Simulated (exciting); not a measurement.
Consider BaSnF6, space group R-3.

```xyz
8
Lattice="3.7013 2.1369 2.4687 -3.7013 2.1369 2.4687 0.0000 -4.2739 2.4687" Properties=species:S:1:pos:R:3 pbc="T T T"
Ba    0.0000    0.0000    0.0000
Sn    0.0000    0.0000    3.7031
F    -1.5009    0.4120    2.4774
F    -0.3937    1.5058    4.9288
F    -1.1072   -1.0938    4.9288
F     1.5009   -0.4120    4.9288
F     1.1072    1.0938    2.4774
F     0.3937   -1.5058    2.4774
```

Absorber: atom 3, with 1 Sn at 1.98 Å (terminal, site symmetry 1). Method: exciting, all-electron LAPW+lo, LDA, exchange and screened direct term (singlet BSE), 3×3×3 shifted k points, 52 conduction bands, |G+q| up to 3 bohr⁻¹, full RPA screening with nempty = 84, Lorentzian half width 0.45 eV.

**Question.** Predict the F K near-edge structure at this level.

Bound core exciton? Yes on this mesh: the first bright state (over 5 % of the brightest) lies at -2.74 eV from the Kohn–Sham onset and at -3.04 eV from the lowest bare transition of its own mesh. Maxima (height): -2.7 eV (0.71), 1.7 eV (1.00), 7.9 eV (0.40) and 16.2 eV (0.18).

Energy from the Kohn–Sham onset, core level to the lowest empty state found on the meshes used; Im ε in relative units:

| E (eV) | Im ε |
| --- | --- |
| -6.0 | 0.02 |
| -5.5 | 0.03 |
| -5.0 | 0.04 |
| -4.5 | 0.05 |
| -4.0 | 0.09 |
| -3.5 | 0.19 |
| -3.0 | 0.54 |
| -2.5 | 0.57 |
| -2.0 | 0.22 |
| -1.5 | 0.12 |
| -1.0 | 0.12 |
| -0.5 | 0.15 |
| 0.0 | 0.15 |
| 0.5 | 0.18 |
| 1.0 | 0.32 |
| 1.5 | 0.81 |
| 2.0 | 0.85 |
| 2.5 | 0.70 |
| 3.0 | 0.60 |
| 3.5 | 0.44 |
| 4.0 | 0.35 |
| 4.5 | 0.32 |
| 5.0 | 0.31 |
| 5.5 | 0.31 |
| 6.0 | 0.28 |
| 6.5 | 0.25 |
| 7.0 | 0.26 |
| 7.5 | 0.34 |
| 8.0 | 0.39 |
| 8.5 | 0.27 |
| 9.0 | 0.20 |
| 9.5 | 0.18 |
| 10.0 | 0.19 |
| 10.5 | 0.18 |
| 11.0 | 0.16 |
| 11.5 | 0.15 |
| 12.0 | 0.14 |
| 12.5 | 0.13 |
| 13.0 | 0.13 |
| 13.5 | 0.12 |
| 14.0 | 0.14 |
| 14.5 | 0.15 |
| 15.0 | 0.16 |
| 15.5 | 0.17 |
| 16.0 | 0.18 |
| 16.5 | 0.18 |
| 17.0 | 0.16 |
| 17.5 | 0.15 |
| 18.0 | 0.14 |
| 18.5 | 0.12 |
| 19.0 | 0.11 |
| 19.5 | 0.12 |
| 20.0 | 0.12 |
| 20.5 | 0.12 |
| 21.0 | 0.12 |
| 21.5 | 0.11 |
| 22.0 | 0.10 |

A mesh of 27 points doesn't converge binding energies, and fine structure above the first lines is partly noise of the mesh. The kernel cutoff is low for a compact core orbital, so the effect of exchange is a lower bound. The zero comes from the unshifted 3×3×3 ground-state mesh; it is exact only where the band minimum lies on that mesh. The Kohn–Sham onset, 652 eV, is no photon energy: the scale needs a rigid shift. Bands and screening come from semilocal DFT, whose small gap overscreens. Vibrations and energy-dependent lifetimes are left out. The structure is a Materials Project entry, computed there, and may be a hypothetical form.

Measured cost of this study's runs, whether or not they are used above (exciting, LDA, LAPW, BaSnF6, 8 atoms, k-mesh 3×3×3), all on 4 MPI ranks of Arm Neoverse V1, shared host:

| run | empty bands | runs | wall time |
| --- | --- | --- | --- |
| SCF | – | 2 | 2.1 min each |
| core-level BSE | 52 | 1 | 20 min |

Each time is that of one step. Some steps read the files of earlier runs, which need not all be listed here.

[Banner, clock and machine lines of the logs are left out without a mark of their own.]

[Logs are printed without paths, hosts, clocks, repeated set-up lines and the standing remarks that a program may print on its own settings, such as how far it seeks lower states.]

[Hosts, paths, dates, database ids (printed as entryN), source tags and the programs' standing remarks are cut or masked in the printed files.]
